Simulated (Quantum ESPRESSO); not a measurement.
# BaF2 (Frankdicksonite): zone-centre phonons, part 4 of 5

Aim: the zone-centre modes of BaF2 (Frankdicksonite).

Quantum ESPRESSO 7.5; DFT PBE, scalar-relativistic, plane waves, GBRV ultrasoft pseudopotentials.

So far. Step 6 (Zone-centre analysis): The rule moves no optical mode by more than 0.1 cm⁻¹. Step 9 (Modes along a direction of q (1 0 0)): The field moves one mode, from 166 to 323 cm⁻¹; the others stay.

**10. Self-consistent run for the response, volume × 0.94**

Bonds stiffen under compression, so frequencies follow the volume; the atoms are not relaxed anew.

Input file scf.in:

```
&CONTROL
  calculation = 'scf'
  prefix      = 'x'
  outdir      = './tmp'
  pseudo_dir  = './pseudo'
  tprnfor     = .true.
  tstress     = .true.
/
&SYSTEM
  ibrav       = 2
  celldm(1)   = 11.60968859
  nat         = 3
  ntyp        = 2
  ecutwfc     = 55.0
  ecutrho     = 440.0
  occupations = 'fixed'
  nbnd        = 14
/
&ELECTRONS
  conv_thr         = 1.0d-12
  mixing_beta      = 0.7
  electron_maxstep = 100
/
ATOMIC_SPECIES
 Ba    137.3270  Ba.upf
 F      18.9984  F.upf
ATOMIC_POSITIONS crystal
 Ba     0.000000000   0.000000000   0.000000000
 F      0.750000000   0.750000000   0.750000000
 F      0.250000000   0.250000000   0.250000000
K_POINTS automatic
 8 8 8 0 0 0
```

On the command line:

```bash
OMP_NUM_THREADS=1 mpirun -n 4 pw.x -nk 4 -in scf.in > scf.out
```

What it wrote:

```text
[banners, grids, parts of the stress and lines that vanish by symmetry left out]
[banner, memory and clock lines left out]
Program PWSCF v.7.5

[...]
kinetic-energy cutoff     =      55.0000  Ry
     charge density cutoff     =     440.0000  Ry
     scf convergence threshold =      1.0E-12
[...]
Exchange-correlation=  SLA  PW   PBX  PBC
                           (   1   4   3   4   0   0   0)
[...]
48 Sym. Ops., with inversion, found
[...]
number of k points=    29
[...]
End of self-consistent calculation
[...]
highest occupied, lowest unoccupied level (ev):     3.4647   10.3902
!    total energy              =    -168.04950222 Ry
[...]
convergence has been achieved in  15 iterations
[...]
atom    1 type  1   force =     0.00000000    0.00000000    0.00000000
     atom    2 type  2   force =     0.00000000   -0.00000000    0.00000000
     atom    3 type  2   force =    -0.00000000    0.00000000   -0.00000000
     Total force =     0.000000     Total SCF correction =     0.000000
[...]
total   stress  (Ry/bohr**3)                   (kbar)     P=       38.53
[...]
XML data file, charge density, pseudopotentials, collected wavefunctions
```

Wall time 13 s (4 MPI ranks of Arm Neoverse V2, shared host); 50 s of CPU time.

Numbers from this step:

| Item | Value |
| --- | --- |
| volume per atom | 19.32 Å³ |
| pressure | 3.853 GPa |
| gap on the k-mesh | 6.925 eV |

**11. Linear response at Γ, volume × 0.94**

It starts from a fresh copy of the ground state of step 10.

Input file ph.in:

```
phonons
&INPUTPH
  prefix = 'x'
  outdir = './tmp'
  fildyn = 's.dyn'
  tr2_ph = 1.0d-18
  epsil  = .true.
/
0.000000000000 0.000000000000 0.000000000000
```

On the command line:

```bash
OMP_NUM_THREADS=1 mpirun -n 4 ph.x -nk 4 -in ph.in > ph.out
```

What it wrote:

```text
[banners, grids, parts of the stress and lines that vanish by symmetry left out]
[banner, memory and clock lines left out]
Program PHONON v.7.5

     ./tmp/x.save/

     IMPORTANT: XC functional enforced from input :
     Exchange-correlation= PBE
                           (   1   4   3   4   0   0   0)
     Any further DFT definition will be discarded
     Please, verify this is what you really want

     G-vector sticks info

     negative rho (up, down):  8.789E-02 0.000E+00
     Reading collected, re-writing distributed wavefunctions in ./tmp/

     Number and degeneracy of irreps per q-point
       N         xq(1)         xq(2)         xq(3)   N irreps
       1   0.000000000   0.000000000   0.000000000       3
        3   3   3

     Calculation of q =    0.0000000   0.0000000   0.0000000

     phonons

     bravais-lattice index     =            2
     lattice parameter (alat)  =      11.6097  a.u.
     unit-cell volume          =     391.2026 (a.u.)^3
     number of atoms/cell      =            3
     number of atomic types    =            2
     kinetic-energy cut-off    =      55.0000  Ry
     charge density cut-off    =     440.0000  Ry
     convergence threshold     =      1.0E-18
     beta                      =       0.7000
     number of iterations used =            4
     Exchange-correlation= PBE
                           (   1   4   3   4   0   0   0)

     celldm(1)=   11.60969  celldm(2)=    0.00000  celldm(3)=    0.00000
     celldm(4)=    0.00000  celldm(5)=    0.00000  celldm(6)=    0.00000

     crystal axes: (cart. coord. in units of alat)
               a(1) = ( -0.5000  0.0000  0.5000 )
               a(2) = (  0.0000  0.5000  0.5000 )
               a(3) = ( -0.5000  0.5000  0.0000 )

     reciprocal axes: (cart. coord. in units 2 pi/alat)
               b(1) = ( -1.0000 -1.0000  1.0000 )
               b(2) = (  1.0000  1.0000  1.0000 )
               b(3) = ( -1.0000  1.0000 -1.0000 )

     Atoms inside the unit cell:

     Cartesian axes

     site n.  atom      mass           positions (alat units)
        1  Ba    137.3270   tau(    1) = (    0.00000    0.00000    0.00000  )
        2  F      18.9984   tau(    2) = (   -0.75000    0.75000    0.75000  )
        3  F      18.9984   tau(    3) = (   -0.25000    0.25000    0.25000  )

     Computing dynamical matrix for
                    q = (   0.0000000   0.0000000   0.0000000 )

     49 Sym.Ops. (with q -> -q+G )

     G cutoff = 1502.2219  (  61143 G-vectors)     FFT grid: ( 60, 60, 60)
     G cutoff =  751.1109  (  21595 G-vectors)  smooth grid: ( 40, 40, 40)
     number of k points=    29
                       cart. coord. in units 2pi/alat
        k(    1) = (   0.0000000   0.0000000   0.0000000), wk =   0.0039062
        k(    2) = (  -0.1250000   0.1250000  -0.1250000), wk =   0.0312500
        k(    3) = (  -0.2500000   0.2500000  -0.2500000), wk =   0.0312500
        [... further k-points left out ...]

     PseudoPot. # 1 for Ba read from file:
     ./pseudo/Ba.upf
     Pseudo is Ultrasoft + core correction, Zval = 10.0
     Using radial grid of  907 points,  7 beta functions with:
                l(1) =   0
                l(2) =   0
                l(3) =   1
                l(4) =   1
                l(5) =   2
                l(6) =   2
                l(7) =   3
     Q(r) pseudized with  6 coefficients,  rinner =    1.700   1.700   1.700
                                                       1.700   1.700   1.700
                                                       1.700

     PseudoPot. # 2 for F  read from file:
     ./pseudo/F.upf
     Pseudo is Ultrasoft, Zval =  7.0
     Using radial grid of  799 points,  4 beta functions with:
                l(1) =   0
                l(2) =   0
                l(3) =   1
                l(4) =   1
     Q(r) pseudized with  8 coefficients,  rinner =    0.950   0.950   0.950

     Mode symmetry, O_h (m-3m)  point group:

     Electric field:
     Dielectric constant
     Born effective charges as d Force / d E

     Atomic displacements:
     There are    3 irreducible representations

     Representation     1      3 modes -  To be done

     Representation     2      3 modes -  To be done

     Representation     3      3 modes -  To be done

     Alpha used in Ewald sum =   2.8000

     negative rho (up, down):  8.789E-02 0.000E+00

     Electric Fields Calculation

      iter #   1   av.it.:   4.9
      thresh= 1.000E-02 alpha_mix =  0.700 |ddv_scf|^2 =  1.231E-08

      iter #   2   av.it.:  10.3
      thresh= 1.110E-05 alpha_mix =  0.700 |ddv_scf|^2 =  8.875E-10

      iter #   3   av.it.:   9.8
      thresh= 2.979E-06 alpha_mix =  0.700 |ddv_scf|^2 =  4.313E-11

      iter #   4   av.it.:   9.4
      thresh= 6.567E-07 alpha_mix =  0.700 |ddv_scf|^2 =  5.928E-13

      iter #   5   av.it.:   9.4
      thresh= 7.699E-08 alpha_mix =  0.700 |ddv_scf|^2 =  3.320E-15

      iter #   6   av.it.:  10.3
      thresh= 5.762E-09 alpha_mix =  0.700 |ddv_scf|^2 =  3.351E-17

      iter #   7   av.it.:   9.7
      thresh= 5.789E-10 alpha_mix =  0.700 |ddv_scf|^2 =  1.129E-18

      iter #   8   av.it.:  10.3
      thresh= 1.063E-10 alpha_mix =  0.700 |ddv_scf|^2 =  6.502E-21

     End of electric fields calculation

          Dielectric constant in cartesian axis

          (       2.388072791       0.000000000       0.000000000 )
          (       0.000000000       2.388072791      -0.000000000 )
          (       0.000000000      -0.000000000       2.388072791 )

          Effective charges (d Force / dE) in cartesian axis without acoustic sum rule applied (asr)

           atom    1  Ba    Mean Z*:        2.62160
      Ex  (        2.62160        0.00000        0.00000 )
      Ey  (        0.00000        2.62160       -0.00000 )
      Ez  (        0.00000       -0.00000        2.62160 )
           atom    2  F     Mean Z*:       -1.30923
      Ex  (       -1.30923        0.00000        0.00000 )
      Ey  (        0.00000       -1.30923        0.00000 )
      Ez  (        0.00000        0.00000       -1.30923 )
           atom    3  F     Mean Z*:       -1.30923
      Ex  (       -1.30923       -0.00000       -0.00000 )
      Ey  (       -0.00000       -1.30923       -0.00000 )
      Ez  (       -0.00000       -0.00000       -1.30923 )

          Effective charges Sum: Mean:        0.00314
              0.00314        0.00000        0.00000
              0.00000        0.00314       -0.00000
              0.00000       -0.00000        0.00314

          Effective charges (d Force / dE) in cartesian axis with asr applied:
           atom    1  Ba    Mean Z*:        2.62055
      E*x (        2.62055        0.00000        0.00000 )
      E*y (        0.00000        2.62055       -0.00000 )
      E*z (        0.00000       -0.00000        2.62055 )
           atom    2  F     Mean Z*:       -1.31028
      E*x (       -1.31028        0.00000       -0.00000 )
      E*y (        0.00000       -1.31028        0.00000 )
      E*z (        0.00000        0.00000       -1.31028 )
           atom    3  F     Mean Z*:       -1.31028
      E*x (       -1.31028       -0.00000       -0.00000 )
      E*y (       -0.00000       -1.31028        0.00000 )
      E*z (       -0.00000       -0.00000       -1.31028 )

     Representation #   1 modes #   1   2   3

     Self-consistent Calculation

      iter #   1   av.it.:   5.3
      thresh= 1.000E-02 alpha_mix =  0.700 |ddv_scf|^2 =  2.673E-07

      iter #   2   av.it.:  10.3
      thresh= 5.170E-05 alpha_mix =  0.700 |ddv_scf|^2 =  9.985E-10

      iter #   3   av.it.:   9.9
      thresh= 3.160E-06 alpha_mix =  0.700 |ddv_scf|^2 =  1.459E-11

      iter #   4   av.it.:   9.9
      thresh= 3.819E-07 alpha_mix =  0.700 |ddv_scf|^2 =  7.311E-13

      iter #   5   av.it.:   8.9
      thresh= 8.550E-08 alpha_mix =  0.700 |ddv_scf|^2 =  2.703E-15

      iter #   6   av.it.:   9.8
      thresh= 5.199E-09 alpha_mix =  0.700 |ddv_scf|^2 =  1.173E-17

[...]
End of self-consistent calculation

     Convergence has been achieved

     Representation #   2 modes #   4   5   6

     Self-consistent Calculation

[...]
End of self-consistent calculation

     Convergence has been achieved

     Representation #   3 modes #   7   8   9

     Self-consistent Calculation

      iter #   1   av.it.:   5.0
      thresh= 1.000E-02 alpha_mix =  0.700 |ddv_scf|^2 =  6.329E-08

      iter #   2   av.it.:  10.2
      thresh= 2.516E-05 alpha_mix =  0.700 |ddv_scf|^2 =  3.814E-09

      iter #   3   av.it.:   9.9
      thresh= 6.176E-06 alpha_mix =  0.700 |ddv_scf|^2 =  1.177E-10

      iter #   4   av.it.:   9.9
      thresh= 1.085E-06 alpha_mix =  0.700 |ddv_scf|^2 =  4.136E-13

      iter #   5   av.it.:  10.0
      thresh= 6.431E-08 alpha_mix =  0.700 |ddv_scf|^2 =  1.420E-15

      iter #   6   av.it.:  10.1
      thresh= 3.768E-09 alpha_mix =  0.700 |ddv_scf|^2 =  4.354E-17

      iter #   7   av.it.:  10.2
      thresh= 6.599E-10 alpha_mix =  0.700 |ddv_scf|^2 =  8.764E-19

     End of self-consistent calculation

     Convergence has been achieved

     Number of q in the star =    1
     List of q in the star:
          1   0.000000000   0.000000000   0.000000000

          Dielectric constant in cartesian axis

          (       2.388072791       0.000000000       0.000000000 )
          (       0.000000000       2.388072791      -0.000000000 )
          (       0.000000000      -0.000000000       2.388072791 )

          Effective charges (d Force / dE) in cartesian axis without acoustic sum rule applied (asr)

           atom    1  Ba    Mean Z*:        2.62160
      Ex  (        2.62160        0.00000        0.00000 )
      Ey  (        0.00000        2.62160       -0.00000 )
      Ez  (        0.00000       -0.00000        2.62160 )
           atom    2  F     Mean Z*:       -1.30923
      Ex  (       -1.30923        0.00000        0.00000 )
      Ey  (        0.00000       -1.30923        0.00000 )
      Ez  (        0.00000        0.00000       -1.30923 )
           atom    3  F     Mean Z*:       -1.30923
      Ex  (       -1.30923       -0.00000       -0.00000 )
      Ey  (       -0.00000       -1.30923       -0.00000 )
      Ez  (       -0.00000       -0.00000       -1.30923 )

          Effective charges Sum: Mean:        0.00314
              0.00314        0.00000        0.00000
              0.00000        0.00314       -0.00000
              0.00000       -0.00000        0.00314

          Effective charges (d Force / dE) in cartesian axis with asr applied:
           atom    1  Ba    Mean Z*:        2.62055
      E*x (        2.62055        0.00000        0.00000 )
      E*y (        0.00000        2.62055       -0.00000 )
      E*z (        0.00000       -0.00000        2.62055 )
           atom    2  F     Mean Z*:       -1.31028
      E*x (       -1.31028        0.00000       -0.00000 )
      E*y (        0.00000       -1.31028        0.00000 )
      E*z (        0.00000        0.00000       -1.31028 )
           atom    3  F     Mean Z*:       -1.31028
      E*x (       -1.31028       -0.00000       -0.00000 )
      E*y (       -0.00000       -1.31028        0.00000 )
      E*z (       -0.00000       -0.00000       -1.31028 )

     Diagonalizing the dynamical matrix

     q = (    0.000000000   0.000000000   0.000000000 )

 **************************************************************************
     freq (    1) =       0.010881 [THz] =       0.362966 [cm-1]
     freq (    2) =       0.010881 [THz] =       0.362966 [cm-1]
     freq (    3) =       0.010881 [THz] =       0.362966 [cm-1]
     freq (    4) =       5.919152 [THz] =     197.441658 [cm-1]
     freq (    5) =       5.919152 [THz] =     197.441658 [cm-1]
     freq (    6) =       5.919152 [THz] =     197.441658 [cm-1]
     freq (    7) =       7.674787 [THz] =     256.003323 [cm-1]
     freq (    8) =       7.674787 [THz] =     256.003323 [cm-1]
     freq (    9) =       7.674787 [THz] =     256.003323 [cm-1]
 **************************************************************************

     Mode symmetry, O_h (m-3m)  point group:

     freq (   1-   3) =          0.4  [cm-1]   --> T_1u G_15  G_4- I
     freq (   4-   6) =        197.4  [cm-1]   --> T_1u G_15  G_4- I
     freq (   7-   9) =        256.0  [cm-1]   --> T_2g G_25' G_5+ R
```

It took 3.1 min on 4 MPI ranks; 13 min of CPU time.

Read from the output:

```yaml
miss_of_the_charge_sum_rule: 0.003140 e
largest_acoustic_frequency_at_the_zone_centre_before_the_sum_rule: 0.36 cm⁻¹
highest_optical_zone_centre_mode_no_lo_to_term: 256 cm⁻¹
lowest_optical_zone_centre_mode: 197.4 cm⁻¹
mean_high_frequency_dielectric_constant: 2.388
largest_born_charge_in_size_third_of_the_trace: 2.622 e
```

Born charge (rows field, columns displacement), before the sum rule (e), principal values of the symmetric part by kind of site:

```tsv
atom	atoms with these values	low	middle	high	mean
Ba1	1	2.62	2.62	2.62	2.62
F2	2	-1.31	-1.31	-1.31	-1.31
```

In full for Ba1:

```
2.62 0.00 0.00
0.00 2.62 0.00
0.00 0.00 2.62
```

High-frequency dielectric tensor:

```
2.39 0.00 0.00
0.00 2.39 0.00
0.00 0.00 2.39
```

The highest optical mode without the LO-TO term lies at 256.0 cm⁻¹, and the lowest at 197.4 cm⁻¹.

**12. Self-consistent run for the response, volume × 0.97**

scf.in, as its differences from that of step 10:

```diff
@@ -10,3 +10,3 @@
   ibrav       = 2
-  celldm(1)   = 11.60968859
+  celldm(1)   = 11.73190482
   nat         = 3
```

On the command line:

```bash
OMP_NUM_THREADS=1 mpirun -n 4 pw.x -nk 4 -in scf.in > scf.out
```

What it wrote:

```text
[banners, grids, parts of the stress and lines that vanish by symmetry left out]
[banner, memory and clock lines left out]
Program PWSCF v.7.5

[...]
kinetic-energy cutoff     =      55.0000  Ry
     charge density cutoff     =     440.0000  Ry
     scf convergence threshold =      1.0E-12
[...]
Exchange-correlation=  SLA  PW   PBX  PBC
                           (   1   4   3   4   0   0   0)
[...]
48 Sym. Ops., with inversion, found
[...]
number of k points=    29
[...]
End of self-consistent calculation
[...]
highest occupied, lowest unoccupied level (ev):     3.1646    9.9528
!    total energy              =    -168.05187600 Ry
[...]
convergence has been achieved in  15 iterations
[...]
atom    1 type  1   force =     0.00000000    0.00000000   -0.00000000
     atom    2 type  2   force =     0.00000000    0.00000000    0.00000000
     atom    3 type  2   force =     0.00000000    0.00000000   -0.00000000
     Total force =     0.000000     Total SCF correction =     0.000000
[...]
total   stress  (Ry/bohr**3)                   (kbar)     P=       17.49
[...]
XML data file, charge density, pseudopotentials, collected wavefunctions
```

Run time: 13 s. Hardware: 4 MPI ranks.

Numbers from this step:

```yaml
volume_per_atom: 19.94 Å³
pressure: 1.749 GPa
gap_on_the_k_mesh: 6.788 eV
```

**13. Zone-centre response, volume × 0.97**

It starts from a fresh copy of the ground state of step 12.

ph.in is that of step 11.

On the command line:

```bash
OMP_NUM_THREADS=1 mpirun -n 4 ph.x -nk 4 -in ph.in > ph.out
```

What it wrote:

```text
[banners, grids, parts of the stress and lines that vanish by symmetry left out]
[banner, memory and clock lines left out]
Program PHONON v.7.5

[...]
Exchange-correlation= PBE
                           (   1   4   3   4   0   0   0)
[...]
kinetic-energy cut-off    =      55.0000  Ry
     charge density cut-off    =     440.0000  Ry
     convergence threshold     =      1.0E-18
[...]
Exchange-correlation= PBE
                           (   1   4   3   4   0   0   0)
[...]
q = (   0.0000000   0.0000000   0.0000000 )
     49 Sym.Ops. (with q -> -q+G )
     G cutoff = 1534.0164  (  62847 G-vectors)     FFT grid: ( 60, 60, 60)
     G cutoff =  767.0082  (  22219 G-vectors)  smooth grid: ( 40, 40, 40)
     number of k points=    29
[...]
Mode symmetry, O_h (m-3m)  point group:
[...]
Dielectric constant
[...]
End of electric fields calculation
          Dielectric constant in cartesian axis
[...]
Effective charges Sum: Mean:        0.00316
[...]
Effective charges (d Force / dE) in cartesian axis with asr applied:
           atom    1  Ba    Mean Z*:        2.59993
[...]
atom    2  F     Mean Z*:       -1.29996
[...]
atom    3  F     Mean Z*:       -1.29996
[...]
q = (    0.000000000   0.000000000   0.000000000 )
[...]
freq (    1) =      -0.041197 [THz] =      -1.374197 [cm-1]
     freq (    2) =      -0.041197 [THz] =      -1.374197 [cm-1]
     freq (    3) =      -0.041197 [THz] =      -1.374197 [cm-1]
     freq (    4) =       5.445497 [THz] =     181.642224 [cm-1]
     freq (    5) =       5.445497 [THz] =     181.642224 [cm-1]
     freq (    6) =       5.445497 [THz] =     181.642224 [cm-1]
     freq (    7) =       7.285831 [THz] =     243.029174 [cm-1]
     freq (    8) =       7.285831 [THz] =     243.029174 [cm-1]
     freq (    9) =       7.285831 [THz] =     243.029174 [cm-1]
[...]
Mode symmetry, O_h (m-3m)  point group:
     freq (   1-   3) =         -1.4  [cm-1]   --> T_1u G_15  G_4- I
     freq (   4-   6) =        181.6  [cm-1]   --> T_1u G_15  G_4- I
     freq (   7-   9) =        243.0  [cm-1]   --> T_2g G_25' G_5+ R
```

Wall time 3.2 min (4 MPI ranks).

Read from the output:

```yaml
miss_of_the_charge_sum_rule: 0.003160 e
largest_acoustic_frequency_at_the_zone_centre_before_the_sum_rule: -1.37 cm⁻¹
highest_optical_zone_centre_mode_no_lo_to_term: 243.0 cm⁻¹
lowest_optical_zone_centre_mode: 181.6 cm⁻¹
mean_high_frequency_dielectric_constant: 2.357
largest_born_charge_in_size_third_of_the_trace: 2.601 e
```

Born charge (rows field, columns displacement), before the sum rule (e), principal values of the symmetric part by kind of site:

```tsv
atom	atoms with these values	low	middle	high	mean
Ba1	1	2.60	2.60	2.60	2.60
F2	2	-1.30	-1.30	-1.30	-1.30
```

In full for Ba1:

```
2.60 0.00 0.00
0.00 2.60 0.00
0.00 0.00 2.60
```

The highest optical mode without the LO-TO term lies at 243.0 cm⁻¹, -13.0 from the run before, and the lowest at 181.6 cm⁻¹.

(Part 4 of 5 ends here.)

[Host names and launcher messages were left out of these logs when they were recorded.]

[Logs are printed without paths, hosts, clocks, repeated set-up lines and the standing remarks that a program may print on its own settings, such as how far it seeks lower states.]

[Hosts, paths, dates, database ids (printed as entryN), source tags and the programs' standing remarks are cut or masked in the printed files.]
